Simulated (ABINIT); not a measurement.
# Aluminum (Fm-3m): phonons and their coupling to the electrons, part 4 of 5

Aim: phonons of metallic Aluminum (Fm-3m) and how strongly they couple to the electrons.

ABINIT 10.8.3; DFT PBEsol, scalar-relativistic, plane waves, PseudoDojo norm-conserving pseudopotentials.

So far. Step 7 (Interpolated phonon bands): All branches are real along the path. Step 8 (Sums over the zone): At 300 K the heat capacity has reached 91 % of the Dulong-Petit value. The relaxed cell has a = 4.015 Å (conventional setting).

### Step 10. Coupling on the Fermi surface

The double-delta sum over the Fermi surface is done by tetrahedra, which need no width.

eph.abi

```
# electron-phonon driver
optdriver 7
eph_task 1
getwfk_filepath "nscfo_WFK"
getddb_filepath "all_DDB"
getdvdb_filepath "all_DVDB"
ddb_ngqpt 4 4 4
eph_intmeth 2
eph_fsewin 0.15
symdynmat 0
dipdip 0
dipquad 0
quadquad 0
ph_ngqpt 12 12 12
ph_nqshift 1
ph_qshift 0.0 0.0 0.0
ph_intmeth 1
ph_smear 3.0 meV
ph_ndivsm 8
ph_nqpath 3
ph_qpath 
    0.0 0.0 0.0
    0.5 0.0 0.5
    0.625 0.25 0.625
prtphdos 0

# basis, mesh and filling
ecut 16.0
ngkpt 24 24 24
nshiftk 1
shiftk 0.0 0.0 0.0
istwfk *1
occopt 7
tsmear 0.01
nband 6
nstep 100
diemac 1000000.0
prtebands 0
prtgsr 0

# cell and atoms
acell 5.365256007 5.365256007 5.365256007
rprim 
    0.0 0.7071067812 0.7071067812
    0.7071067812 0.0 0.7071067812
    0.7071067812 0.7071067812 0.0
ntypat 1
znucl 13
natom 1
typat 1
xred 
    0.0 0.0 0.0
pp_dirpath "./pseudo"
pseudos "Al.upf"
```

On the command line:

```bash
mrgdv merge all_DVDB dfpt_gammao_POT1 dfpt_qo_DS1_POT1 dfpt_qo_DS1_POT2 dfpt_qo_DS2_POT1 dfpt_qo_DS2_POT2 dfpt_qo_DS3_POT1 dfpt_qo_DS4_POT1 dfpt_qo_DS4_POT2 dfpt_qo_DS4_POT3 dfpt_qo_DS5_POT1 dfpt_qo_DS5_POT3 dfpt_qo_DS6_POT1 dfpt_qo_DS7_POT1 dfpt_qo_DS7_POT2
OMP_NUM_THREADS=1 mpirun -n 2 abinit eph.abi > eph.log
```

eph.abo, the main output file:

```text
[banners, grids, parts of the stress and lines that vanish by symmetry left out]
- input  file    -> eph.abi
- output file    -> eph.abo
- root for input  files -> ephi
- root for output files -> epho

 Symmetries : space group Fm -3 m (#225); Bravais cF (face-center cubic)
================================================================================
 Values of the parameters that define the memory need of the present run
     intxc =       0    ionmov =       0      iscf =       7    lmnmax =       6
     lnmax =       6     mgfft =      20  mpssoang =       3    mqgrid =    3001
     natom =       1  nloc_mem =       1    nspden =       1   nspinor =       1
    nsppol =       1      nsym =      48    n1xccc =    2501    ntypat =       1
    occopt =       7   xclevel =       2
-    mband =           6        mffmem =           1         mkmem =         207
       mpw =         347          nfft =        8000          nkpt =         413
================================================================================
================================================================================

--------------------------------------------------------------------------------
------------- Echo of variables that govern the present computation ------------
--------------------------------------------------------------------------------
-
- outvars: echo of selected default values
-   iomode0 =  0 , fftalg0 =312 , wfoptalg0 =  0
-
- outvars: echo of global parameters not present in the input file
-  max_nthreads =    1
-
 -outvars: echo values of preprocessed input variables --------
            acell      5.3652560070E+00  5.3652560070E+00  5.3652560070E+00 Bohr
              amu      2.69815390E+01
        ddb_ngqpt        4    4    4
           dipdip           0
          dipquad           0
             ecut      1.60000000E+01 Hartree
       eph_fsewin      1.50000000E-01 Hartree
-          fftalg         312
           istwfk        1    0    0    0    0    0    0    0    0    0
                         0    0    1    0    0    0    0    0    0    0
                         0    0    0    0    0    0    0    0    0    0
                         0    0    0    0    0    0    0    0    0    0
                         0    0    0    0    0    0    0    0    0    0
                       outvar_i_n : Printing only first  50 k-points.
              ixc     -116133
              kpt      0.00000000E+00  0.00000000E+00  0.00000000E+00
                       4.16666667E-02  0.00000000E+00  0.00000000E+00
                       8.33333333E-02  0.00000000E+00  0.00000000E+00
                       1.25000000E-01  0.00000000E+00  0.00000000E+00
                       [...]
                       outvar_i_n : Printing only first  50 k-points.
         kptrlatt       24    0    0      0   24    0      0    0   24
          kptrlen      1.28766144E+02
P           mkmem         207
            natom           1
            nband           6
            ngfft          20      20      20
             nkpt         413
            nstep         100
             nsym          48
           ntypat           1
              occ      2.000000  1.000000  0.000000  0.000000  0.000000  0.000000
                       2.000000  1.000000  0.000000  0.000000  0.000000  0.000000
                       2.000000  1.000000  0.000000  0.000000  0.000000  0.000000
                       2.000000  1.000000  0.000000  0.000000  0.000000  0.000000
                       [...]
                       prtocc : prtvol=0, do not print more k-points.
           occopt           7
        optdriver           7
       ph_intmeth        1
        ph_ndivsm           8
         ph_ngqpt       12   12   12
        ph_nqpath           3
         ph_smear      1.10247967E-04 Hartree
        prtebands           0
           prtgsr           0
         prtphdos           0
         quadquad           0
            rprim      0.0000000000E+00  7.0710678120E-01  7.0710678120E-01
                       7.0710678120E-01  0.0000000000E+00  7.0710678120E-01
                       7.0710678120E-01  7.0710678120E-01  0.0000000000E+00
          spgroup         225
        symdynmat        0
           symrel      1  0  0   0  1  0   0  0  1      -1  0  0   0 -1  0   0  0 -1
                       0 -1  1   0 -1  0   1 -1  0       0  1 -1   0  1  0  -1  1  0
                      -1  0  0  -1  0  1  -1  1  0       1  0  0   1  0 -1   1 -1  0
                       0  1 -1   1  0 -1   0  0 -1       0 -1  1  -1  0  1   0  0  1
                       [...]
            typat      1
              wtk        0.00007    0.00058    0.00058    0.00058    0.00058    0.00058
                         0.00058    0.00058    0.00058    0.00058    0.00058    0.00058
                         0.00029    0.00043    0.00174    0.00174    0.00174    0.00174
                         0.00174    0.00174    0.00174    0.00174    0.00174    0.00174
                       [...]
                       outvars : Printing only first  50 k-points.
            znucl       13.00000

================================================================================

 chkinp: Checking input parameters for consistency.

================================================================================
== DATASET  1 ==================================================================
-   mpi_nproc: 2, omp_nthreads: 1 (-1 if OMP is not activated)

--- !DatasetInfo
iteration_state: {dtset: 1, }
dimensions: {natom: 1, nkpt: 413, mband: 6, nsppol: 1, nspinor: 1, nspden: 1, mpw: 347, }
cutoff_energies: {ecut:  16.0, pawecutdg:  -1.0, }
electrons: {nelect:   3.00000000E+00, charge:   0.00000000E+00, occopt:   7.00000000E+00, tsmear:   1.00000000E-02, }
meta: {optdriver: 7, eph_task: 1, }
...

 mkfilename: getwfk from: nscfo_WFK

 mkfilename: getddb from: all_DDB

 mkfilename: getdvdb from: all_DVDB

- Reading GS states from WFK file: nscfo_WFK
- Reading DDB from file: all_DDB
- Reading DVDB from file: all_DVDB

  ==== Info on the Cryst% object ====
 Real(R)+Recip(G) space primitive vectors, cartesian coordinates (Bohr,Bohr^-1):
 R(1)=  0.0000000  3.7938089  3.7938089  G(1)= -0.1317937  0.1317937  0.1317937
 R(2)=  3.7938089  0.0000000  3.7938089  G(2)=  0.1317937 -0.1317937  0.1317937
 R(3)=  3.7938089  3.7938089  0.0000000  G(3)=  0.1317937  0.1317937 -0.1317937
 Unit cell volume ucvol=  1.0920848E+02 bohr^3
 Angles (23,13,12)=  6.00000000E+01  6.00000000E+01  6.00000000E+01 degrees
 Time-reversal symmetry is present
 Reduced atomic positions [iatom, xred, symbol]:
    1)    0.0000000  0.0000000  0.0000000  Al

 DDB file with 8 blocks has been read.
- Cannot find dielectric tensor and Born effective charges in DDB file: all_DDB
 Values initialized with zeros.
- Cannot find quadrupole tensor in DDB file: all_DDB
 Values initialized with zeros.
       Homogeneous q point set in the B.Z.
 Grid q points  :       64
  1)   0.00000000E+00  0.00000000E+00  0.00000000E+00
  2)   2.50000000E-01  0.00000000E+00  0.00000000E+00
  3)   5.00000000E-01  0.00000000E+00  0.00000000E+00
  4)  -2.50000000E-01  0.00000000E+00  0.00000000E+00
  5)   0.00000000E+00  2.50000000E-01  0.00000000E+00
  6)   2.50000000E-01  2.50000000E-01  0.00000000E+00
  7)   5.00000000E-01  2.50000000E-01  0.00000000E+00
  8)  -2.50000000E-01  2.50000000E-01  0.00000000E+00
  9)   0.00000000E+00  5.00000000E-01  0.00000000E+00
 10)   2.50000000E-01  5.00000000E-01  0.00000000E+00
 11)   5.00000000E-01  5.00000000E-01  0.00000000E+00
 12)  -2.50000000E-01  5.00000000E-01  0.00000000E+00
 13)   0.00000000E+00 -2.50000000E-01  0.00000000E+00
 14)   2.50000000E-01 -2.50000000E-01  0.00000000E+00
[...]
58)   2.50000000E-01  5.00000000E-01 -2.50000000E-01
 59)   5.00000000E-01  5.00000000E-01 -2.50000000E-01
 60)  -2.50000000E-01  5.00000000E-01 -2.50000000E-01
 61)   0.00000000E+00 -2.50000000E-01 -2.50000000E-01
 62)   2.50000000E-01 -2.50000000E-01 -2.50000000E-01
 63)   5.00000000E-01 -2.50000000E-01 -2.50000000E-01
 64)  -2.50000000E-01 -2.50000000E-01 -2.50000000E-01

 The interatomic forces have been obtained

--- Pseudopotential description ------------------------------------------------
- pspini: atom type   1  psp file is ./pseudo/Al.upf

   2.05527854E+00                                ecore*ucvol(ha*bohr**3)
--------------------------------------------------------------------------------

 Linear tetrahedron method.
 Mesh step:  10.0 (meV) with npts: 3332
 From emin:  -3.7 to emax:  29.6 (eV)
 Number of k-points in the IBZ: 413
 Fermi level:   7.93048626E+00 (eV)
 Total electron DOS at Fermi level in states/eV:   3.76604743E-01
 Total number of electrons at eF:    3.0

- Writing electron DOS to file: epho_EDOS

 ==== Fermi surface info ====
 FS integration done with tetrahedron method
 Total number of k-points in the full mesh: 13824
 For spin: 1
    Number of BZ k-points close to the Fermi surface: 11811 [ 85.4 %]
    Maximum number of bands crossing the Fermi level: 4
    min band: 1
    Max band: 4

 q-point =    0.000000E+00    0.000000E+00    0.000000E+00
 Mode number    Frequency (Ha)  Linewidth (Ha)  Lambda(q,n)
    1        0.000000E+00    0.000000E+00    0.000000E+00
    2        0.000000E+00    0.000000E+00    0.000000E+00
    3        0.000000E+00    0.000000E+00    0.000000E+00

 q-point =    2.500000E-01    0.000000E+00    0.000000E+00
 Mode number    Frequency (Ha)  Linewidth (Ha)  Lambda(q,n)
    1        5.211848E-04    5.440679E-07    6.221331E-02
    2        5.211848E-04    5.440717E-07    6.221374E-02
    3        1.063540E-03    1.019854E-05    2.800558E-01

 q-point =    5.000000E-01    0.000000E+00    0.000000E+00
 Mode number    Frequency (Ha)  Linewidth (Ha)  Lambda(q,n)
    1        6.623265E-04    1.387066E-06    9.821244E-02
    2        6.623265E-04    1.387066E-06    9.821243E-02
    3        1.462108E-03    1.047090E-05    1.521383E-01

 q-point =    2.500000E-01    2.500000E-01    0.000000E+00
 Mode number    Frequency (Ha)  Linewidth (Ha)  Lambda(q,n)
    1        6.539418E-04    1.673948E-06    1.215843E-01
    2        6.539418E-04    1.673948E-06    1.215843E-01
    3        1.051377E-03    1.212272E-05    3.406410E-01

 q-point =    5.000000E-01    2.500000E-01    0.000000E+00
 Mode number    Frequency (Ha)  Linewidth (Ha)  Lambda(q,n)
    1        8.174315E-04    2.280786E-06    1.060219E-01
    2        1.041427E-03    3.587105E-06    1.027306E-01
[...]
q-point =   -2.500000E-01    2.500000E-01    0.000000E+00
 Mode number    Frequency (Ha)  Linewidth (Ha)  Lambda(q,n)
[...]
3        1.296870E-03    1.250522E-05    2.309469E-01

 q-point =    5.000000E-01    5.000000E-01    0.000000E+00
 Mode number    Frequency (Ha)  Linewidth (Ha)  Lambda(q,n)
    1        9.286544E-04    3.705333E-06    1.334543E-01
    2        9.286544E-04    3.705333E-06    1.334543E-01
    3        1.545699E-03    9.895567E-06    1.286484E-01

 q-point =   -2.500000E-01    5.000000E-01    2.500000E-01
 Mode number    Frequency (Ha)  Linewidth (Ha)  Lambda(q,n)
    1        1.012449E-03    3.037982E-06    9.205611E-02
    2        1.258683E-03    1.022007E-05    2.003710E-01
    3        1.258683E-03    1.022008E-05    2.003712E-01

 lambda=   0.4239

== END DATASET(S) ==============================================================
================================================================================

 -outvars: echo values of variables after computation
            acell      5.3652560070E+00  5.3652560070E+00  5.3652560070E+00 Bohr
           etotal      0.0000000000E+00
            fcart      0.0000000000E+00  0.0000000000E+00  0.0000000000E+00
           strten      0.0000000000E+00  0.0000000000E+00  0.0000000000E+00
================================================================================
```

It took 80 s on 2 MPI ranks of AMD EPYC 7R13 (Zen 3), shared host; 2.6 min of CPU time.

This step gave:

```
electron-phonon coupling constant                   : 0.4239
density of states at the Fermi level                : 0.3766 states/eV/cell
logarithmic mean frequency weighted by the coupling : 331.1 K
```

Couplings of single modes at the solved wavevectors; frequencies and widths converted from Hartree. Mode couplings:

| q (fractions) | mode | frequency (cm⁻¹) | lambda | linewidth (GHz) |
| --- | --- | --- | --- | --- |
| 0.25 0 0 | 1 | 114.4 | 0.0622 | 3.58 |
| 0.25 0 0 | 2 | 114.4 | 0.0622 | 3.58 |
| 0.25 0 0 | 3 | 233.4 | 0.2801 | 67.1 |
| 0.5 0 0 | 1 | 145.4 | 0.0982 | 9.13 |
| 0.5 0 0 | 2 | 145.4 | 0.0982 | 9.13 |
| 0.5 0 0 | 3 | 320.9 | 0.1521 | 68.9 |
| 0.25 0.25 0 | 1 | 143.5 | 0.1216 | 11.01 |
| 0.25 0.25 0 | 2 | 143.5 | 0.1216 | 11.01 |
| 0.25 0.25 0 | 3 | 230.8 | 0.3406 | 79.76 |
| 0.5 0.25 0 | 1 | 179.4 | 0.106 | 15.01 |
| 0.5 0.25 0 | 2 | 228.6 | 0.1027 | 23.6 |
| 0.5 0.25 0 | 3 | 303.3 | 0.1998 | 80.84 |
| -0.25 0.25 0 | 1 | 159 | 0.0243 | 2.71 |
| -0.25 0.25 0 | 2 | 216.3 | 0.1653 | 33.99 |
| -0.25 0.25 0 | 3 | 284.6 | 0.2309 | 82.28 |
| 0.5 0.5 0 | 1 | 203.8 | 0.1335 | 24.38 |
| 0.5 0.5 0 | 2 | 203.8 | 0.1335 | 24.38 |
| 0.5 0.5 0 | 3 | 339.2 | 0.1286 | 65.11 |
| -0.25 0.5 0.25 | 1 | 222.2 | 0.0921 | 19.99 |
| -0.25 0.5 0.25 | 2 | 276.2 | 0.2004 | 67.24 |
| -0.25 0.5 0.25 | 3 | 276.2 | 0.2004 | 67.24 |

ω_log is not in the output file: it is worked out here from the mode couplings with the weights of the stars. The run also writes an interpolated α²F; it is smeared by 3 meV, which distorts soft spectra, and is not used here.

λ sums to 0.42 on the q mesh, where the acoustic modes at Γ count as zero; the strongest single coupling, 0.34, is that of mode 3 at q = (0.25 0.25 0) (the Gaussian sums give totals of 0.54 and 0.43).

(Continued in part 5 of 5.)

[Host names and launcher messages were left out of these logs when they were recorded.]

[Logs are printed without paths, hosts, clocks, repeated set-up lines and the standing remarks that a program may print on its own settings, such as how far it seeks lower states.]

[Hosts, paths, dates, database ids (printed as entryN), source tags and the programs' standing remarks are cut or masked in the printed files.]
